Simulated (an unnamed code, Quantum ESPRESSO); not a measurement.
# Lattice dynamics of AgI (F-43m) in two programs, part 3 of 4

Wanted: phonon bands, density of states and zone-centre response of AgI (F-43m).

Quantum ESPRESSO 7.5; DFT PBE, scalar-relativistic, plane waves, PseudoDojo norm-conserving pseudopotentials.

So far, highest frequency (cm⁻¹): step 7 (interpolated phonon bands) 111. The relaxed cell has a = 6.609 Å (conventional setting).

The database entry behind the starting cell differs from later determinations by our own check (about 0.3 % short), so it need not match the best structure at ambient conditions.

### Step 8. Sums over the zone

Sums over the zone need many more wavevectors than were solved, so the interpolation is sampled on a dense mesh.

The input, matdyn.in:

```
 &input
    asr='crystal',
    flfrc='x.fc',
    dos=.true.,
    fldos='x.dos',
    nk1=12,
    nk2=12,
    nk3=12,
    deltaE=1.0,
 /
```

Command:

```console
$ matdyn.x -in matdyn.in > matdyn.out
```

Numbers of over 12 decimals in the logs are rounded to 6 here.

Log:

```text
[banner, memory and clock lines left out]
Program MATDYN v.7.5

 mass for atomic type   1 not given; uses mass from file x.fc
 mass for atomic type   2 not given; uses mass from file x.fc
 Norm of the difference between old and new effective charges:    1.095e-17

 Norm of the difference between old and new force-constants:   2.08205e-05
```

Read from the output:

| Property | Result |
| --- | --- |
| share of modes beyond 3i cm⁻¹ on the dense interpolated mesh | 0 |
| zero-point energy per atom | 13.23 meV |
| heat capacity at 300 K | 24.65 J/(mol atoms K) |
| vibrational entropy at 300 K | 56.11 J/(mol atoms K) |

The phonon density of states has structure finer than the step of the table below, so its rows give means over 5 cm⁻¹, whole bins alone (the curve runs from 0 to 112 cm⁻¹). Peaks (cm⁻¹: height): total 26.0: 0.130, 70.0: 0.105, 98.0: 0.344, 110.0: 0.336; Ag 26.0: 0.0807, 41.0: 0.0458, 70.0: 0.0853, 98.0: 0.12, 108.0: 0.0747, 110.0: 0.0965; I 24.0: 0.0496, 98.0: 0.224, 110.0: 0.239.

Tetrahedra. Table of phonon density of states by wavenumber; means over each step; values in 1/cm⁻¹/cell:

| wavenumber (cm⁻¹) | total | Ag | I |
| --- | --- | --- | --- |
| 5 | 0.00157 | 7.4e-4 | 8.3e-4 |
| 10 | 0.00757 | 0.00370 | 0.00387 |
| 15 | 0.0237 | 0.0123 | 0.0114 |
| 20 | 0.0787 | 0.0442 | 0.0344 |
| 25 | 0.118 | 0.0716 | 0.0461 |
| 30 | 0.0645 | 0.0402 | 0.0243 |
| 35 | 0.0490 | 0.0305 | 0.0185 |
| 40 | 0.0583 | 0.0371 | 0.0212 |
| 45 | 0.0156 | 0.00963 | 0.00594 |
| 50 | 0.00785 | 0.00452 | 0.00333 |
| 55 | 0.0119 | 0.00729 | 0.00465 |
| 60 | 0.0192 | 0.0126 | 0.00659 |
| 65 | 0.0355 | 0.0257 | 0.00981 |
| 70 | 0.0705 | 0.0570 | 0.0134 |
| 75 | 0.0306 | 0.0272 | 0.00342 |
| 80 | 0.00887 | 0.00822 | 6.5e-4 |
| 85 | 9.7e-5 | 9.5e-5 | 2.5e-6 |
| 90 | 0.00750 | 0.00387 | 0.00363 |
| 95 | 0.126 | 0.0425 | 0.0830 |
| 100 | 0.206 | 0.0748 | 0.132 |
| 105 | 0.119 | 0.0414 | 0.0779 |

Harmonic thermodynamic functions per atom, summed over the density of states scaled to three modes an atom; melting is ignored. Thermodynamic functions:

| T (K) | F_vib (meV/atom) | S (J/mol-atom/K) | C_V (J/mol-atom/K) |
| --- | --- | --- | --- |
| 0 | 13.23 | 0 | 0 |
| 50 | 9.71 | 15.77 | 17.34 |
| 100 | -2.37 | 29.83 | 22.5 |
| 200 | -42.63 | 46.18 | 24.29 |
| 300 | -95.97 | 56.11 | 24.65 |
| 400 | -158 | 63.22 | 24.78 |
| 500 | -226.5 | 68.76 | 24.84 |
| 600 | -300.2 | 73.29 | 24.87 |
| 700 | -378.1 | 77.12 | 24.89 |
| 800 | -459.9 | 80.45 | 24.9 |
| 900 | -544.8 | 83.38 | 24.91 |
| 1000 | -632.6 | 86.01 | 24.92 |

At 300 K the heat capacity has reached 99 % of the Dulong-Petit value.

### Step 9. Zone-centre analysis

A rigid shift of the crystal must cost nothing, but grids and finite bases break this; the acoustic sum rule is imposed before the matrix is diagonalised again. With Born charges the intensities follow, and the static dielectric tensor.

The input, dynmat.in:

```
 &input
    fildyn='x.dyn1',
    asr='simple',
    fileig='dynmat.eig',
    lperm=.true.,
 /
```

Command:

```console
$ dynmat.x -in dynmat.in > dynmat.out
```

Log:

```text
[banner, memory and clock lines left out]
Program DYNMAT v.7.5

     Reading Dynamical Matrix from file x.dyn1
     ...Force constants read
     ...epsilon and Z* read
     A direction for q was not specified:TO-LO splitting will be absent

     Polarizability (A^3 units)
     multiply by 0.397092 for Clausius-Mossotti correction
        26.159112   -0.000000   -0.000000
        -0.000000   26.159112    0.000000
        -0.000000    0.000000   26.159112

     IR activities are in (D/A)^2/amu units

# mode   [cm-1]    [THz]      IR
    1     -0.00   -0.0000    0.0000
    2     -0.00   -0.0000    0.0000
    3      0.00    0.0000    0.0000
    4     90.53    2.7140    0.6896
    5     90.53    2.7140    0.6896
    6     90.53    2.7140    0.6896

Electronic dielectric permittivity tensor (relative, adimensional)
         5.554927   -0.000000   -0.000000
        -0.000000    5.554927    0.000000
        -0.000000    0.000000    5.554927

 ... with zone-center polar mode contributions
         8.041449    0.000000    0.000000
         0.000000    8.041449   -0.000000
         0.000000   -0.000000    8.041449
```

Numbers from this step:

```
highest optical zone-centre mode (no LO-TO term) : 90.53 cm⁻¹
lowest optical zone-centre mode                  : 90.53 cm⁻¹
mean static dielectric constant                  : 8.041
```

Unit eigenvectors of the mass-weighted matrix after the sum rule; no LO-TO term. Modes at Γ, with each element's share of the kinetic energy:

| mode | frequency (cm⁻¹) | symmetry | Ag % | I % |
| --- | --- | --- | --- | --- |
| 1 | 0.0 | acoustic | 46 | 54 |
| 2 | 0.0 | acoustic | 46 | 54 |
| 3 | 0.0 | acoustic | 46 | 54 |
| 4 | 90.5 | T2 | 54 | 46 |
| 5 | 90.5 | T2 | 54 | 46 |
| 6 | 90.5 | T2 | 54 | 46 |

Displacements in mode 4 (90.5 cm⁻¹), the largest set to 1:
```
Ag1  0.00  0.00  1.00
I2   0.00  0.00 -0.85
```

Degenerate modes summed, no LO-TO term. Infrared lines, with heights relative to the strongest:

| position (cm⁻¹) | lines merged | label | IR intensity, relative |
| --- | --- | --- | --- |
| 91 | 3 | T2 | 100 |

Static dielectric tensor (ions relaxed, fixed cell):

```
8.04 0.00 0.00
0.00 8.04 0.00
0.00 0.00 8.04
```

The rule moves no optical mode by more than 0.1 cm⁻¹.

### Step 10. Sum rules set otherwise: a sum rule for molecules or wires on a crystal

This rule also removes rotations, which suits wires and not a crystal; it is tried to see the harm.

The input, dynmat.in:

```
 &input
    fildyn='x.dyn1',
    asr='one-dim',
    fileig='dynmat.eig',
    lperm=.true.,
 /
```

Command:

```console
$ dynmat.x -in dynmat.in > dynmat.out
```

Log:

```text
[banner, memory and clock lines left out]
Program DYNMAT v.7.5

     Reading Dynamical Matrix from file x.dyn1
     ...Force constants read
     ...epsilon and Z* read
asr rotation axis in 1D system=    3
     Acoustic Sum Rule: || Z*(ASR) - Z*(orig)|| =    1.867489E+00
     Acoustic Sum Rule: ||dyn(ASR) - dyn(orig)||=    7.231017E-02
     A direction for q was not specified:TO-LO splitting will be absent

     Polarizability (A^3 units)
     multiply by 0.397092 for Clausius-Mossotti correction
        26.159112   -0.000000   -0.000000
        -0.000000   26.159112    0.000000
        -0.000000    0.000000   26.159112

     IR activities are in (D/A)^2/amu units

# mode   [cm-1]    [THz]      IR
    1     -0.00   -0.0000    0.0000
    2     -0.00   -0.0000    0.0000
    3     -0.00   -0.0000    0.0000
    4      0.00    0.0000    0.0000
    5     90.51    2.7135    0.6896
    6     90.51    2.7135    0.6896

Electronic dielectric permittivity tensor (relative, adimensional)
         5.554927   -0.000000   -0.000000
        -0.000000    5.554927    0.000000
        -0.000000    0.000000    5.554927

 ... with zone-center polar mode contributions
         6.798663   -1.243736    0.000000
        -1.243736    6.798663    0.000000
         0.000000    0.000000    8.042399
```

The program raised no error, yet the settings are not those of a careful run.

The fault: a sum rule for molecules or wires on a crystal; 1 optical mode is projected out to zero frequency, as if it were a rotation, and the static dielectric tensor is spoilt.

For a crystal the rule has to be 'simple' or 'crystal'.

Zone-centre frequencies as printed; negative means imaginary. Modes:

| mode | frequency (cm⁻¹) |
| --- | --- |
| 1 | 0 |
| 2 | 0 |
| 3 | 0 |
| 4 | 0 |
| 5 | 90.51 |
| 6 | 90.51 |

### Step 11. Sum rules set otherwise (asr crystal)

The rule can be imposed in more than one way; the choices should agree where the raw error is small.

The input, dynmat.in:

```
 &input
    fildyn='x.dyn1',
    asr='crystal',
    fileig='dynmat.eig',
    lperm=.true.,
 /
```

Command:

```console
$ dynmat.x -in dynmat.in > dynmat.out
```

Log:

```text
[banner, memory and clock lines left out]
Program DYNMAT v.7.5

     Reading Dynamical Matrix from file x.dyn1
     ...Force constants read
     ...epsilon and Z* read
     Acoustic Sum Rule: || Z*(ASR) - Z*(orig)|| =    4.485087E-02
     Acoustic Sum Rule: ||dyn(ASR) - dyn(orig)||=    5.888914E-05
     A direction for q was not specified:TO-LO splitting will be absent

     Polarizability (A^3 units)
     multiply by 0.397092 for Clausius-Mossotti correction
        26.159112   -0.000000   -0.000000
        -0.000000   26.159112    0.000000
        -0.000000    0.000000   26.159112

     IR activities are in (D/A)^2/amu units

# mode   [cm-1]    [THz]      IR
    1     -0.00   -0.0000    0.0000
    2     -0.00   -0.0000    0.0000
    3     -0.00   -0.0000    0.0000
    4     90.51    2.7135    0.6896
    5     90.51    2.7135    0.6896
    6     90.51    2.7135    0.6896

Electronic dielectric permittivity tensor (relative, adimensional)
         5.554927   -0.000000   -0.000000
        -0.000000    5.554927    0.000000
        -0.000000    0.000000    5.554927

 ... with zone-center polar mode contributions
         8.042399    0.000000    0.000000
         0.000000    8.042399    0.000000
         0.000000    0.000000    8.042399
```

Read from the output:

* highest optical zone-centre mode (no LO-TO term): 90.51 cm⁻¹
* lowest optical zone-centre mode: 90.51 cm⁻¹
* mean static dielectric constant: 8.042

Zone-centre frequencies as printed; negative means imaginary. Modes:

| mode | frequency (cm⁻¹) |
| --- | --- |
| 1 | 0 |
| 2 | 0 |
| 3 | 0 |
| 4 | 90.51 |
| 5 | 90.51 |
| 6 | 90.51 |

Against the first rule no mode moves by more than 0.1 cm⁻¹.

### Step 12. Modes along a direction of q (1 0 0)

A longitudinal polar mode sets up a macroscopic field that stiffens it; the term hangs on the direction from which q goes to zero.

The input, dynmat.in:

```
 &input
    fildyn='x.dyn1',
    asr='simple',
    fileig='dynmat.eig',
    q(1)=1.0,
    q(2)=0.0,
    q(3)=0.0,
 /
```

Command:

```console
$ dynmat.x -in dynmat.in > dynmat.out
```

Log:

```text
[banner, memory and clock lines left out]
Program DYNMAT v.7.5

     Reading Dynamical Matrix from file x.dyn1
     ...Force constants read
     ...epsilon and Z* read

     Polarizability (A^3 units)
     multiply by 0.397092 for Clausius-Mossotti correction
        26.159112   -0.000000   -0.000000
        -0.000000   26.159112    0.000000
        -0.000000    0.000000   26.159112

     IR activities are in (D/A)^2/amu units

# mode   [cm-1]    [THz]      IR
    1     -0.00   -0.0000    0.0000
    2     -0.00   -0.0000    0.0000
    3     -0.00   -0.0000    0.0000
    4     90.53    2.7140    0.6896
    5     90.53    2.7140    0.6896
    6    108.92    3.2655    0.6896
```

This step gave:

```yaml
highest_mode_moved_by_the_lo_to_term: 108.9 cm⁻¹
```

Zone-centre frequencies as printed; negative means imaginary. Modes:

| mode | frequency (cm⁻¹) |
| --- | --- |
| 1 | 0 |
| 2 | 0 |
| 3 | 0 |
| 4 | 90.53 |
| 5 | 90.53 |
| 6 | 108.9 |

The field moves one mode, from 90 to 109 cm⁻¹; the others stay.

### Step 13. The dispersion under another sum rule (asr all)

The sum rule corrects the force constants themselves, so it can shift branches at any wavevector, low ones most.

The input, matdyn.in:

```
 &input
    asr='all',
    flfrc='x.fc',
    flfrq='x.freq',
    flvec='x.modes',
    q_in_band_form=.true.,
    q_in_cryst_coord=.true.,
 /
8
  0.0000000   0.0000000   0.0000000   8  ! GAMMA
 -0.0000000   0.5000000   0.5000000   8  ! X
 -0.0000000   0.6250000   0.3750000   1  ! U
 -0.3750000   0.3750000  -0.0000000   8  ! K
  0.0000000   0.0000000   0.0000000   8  ! GAMMA
 -0.0000000   0.5000000  -0.0000000   8  ! L
 -0.2500000   0.5000000   0.2500000   8  ! W
 -0.0000000   0.5000000   0.5000000   1  ! X
```

Command:

```console
$ matdyn.x -in matdyn.in > matdyn.out
```

Log:

```text
[banner, memory and clock lines left out]
Program MATDYN v.7.5

 mass for atomic type   1 not given; uses mass from file x.fc
 mass for atomic type   2 not given; uses mass from file x.fc

     WARNING: To use asr = 'all' for infrared-active solids, i.e., solids with nonzero
     Born effective charge, one must set read_lr = .true. in the matdyn.x input. Also,
     the flfrc file must have been constructed with write_lr = .true. in the q2r.x input.
     If the system is infrared inactive and you have nonzero Born effective charge due to
     numerical noise, you can ignore this warning.

 Norm of the difference between old and new effective charges:    1.095e-17

 Huang before:    1   1   1   2,   residual stress:   0.000000
 Huang before:    1   1   1   3,   residual stress:  -0.000000
 Huang before:    1   1   2   2,   residual stress:  -0.000000
 Huang before:    1   1   2   3,   residual stress:   0.000000
 Huang before:    1   1   3   3,   residual stress:  -0.000000
 Huang before:    1   2   1   3,   residual stress:   0.000000
 Huang before:    1   2   2   2,   residual stress:  -0.000000
 Huang before:    1   2   2   3,   residual stress:  -0.000000
 Huang before:    1   2   3   3,   residual stress:  -0.000000
 Huang before:    1   3   2   2,   residual stress:   0.000000
 Huang before:    1   3   2   3,   residual stress:   0.000000
 Huang before:    1   3   3   3,   residual stress:   0.000000
 Huang before:    2   2   2   3,   residual stress:   0.000000
 Huang before:    2   2   3   3,   residual stress:  -0.000000
 Huang before:    2   3   3   3,   residual stress:  -0.000000

 Norm of the difference between old and new force-constants:   2.08205e-05

   You are using asr="all", please consider citing C. Lin, S. Ponc\'e and N. Marzari, npj Comput Mater 8, 236 (2022).
```

At the labelled points the branches move by no more than 0.1 cm⁻¹. The log warns that this rule wants the long-range part of the force constants stored apart (write_lr, read_lr) in a polar crystal, which was not done.

(Continued in part 4 of 4.)

[Host names and launcher messages were left out of these logs when they were recorded.]

[Logs are printed without paths, hosts, clocks, repeated set-up lines and the standing remarks that a program may print on its own settings, such as how far it seeks lower states.]

[Hosts, paths, dates, database ids (printed as entryN), source tags and the programs' standing remarks are cut or masked in the printed files.]
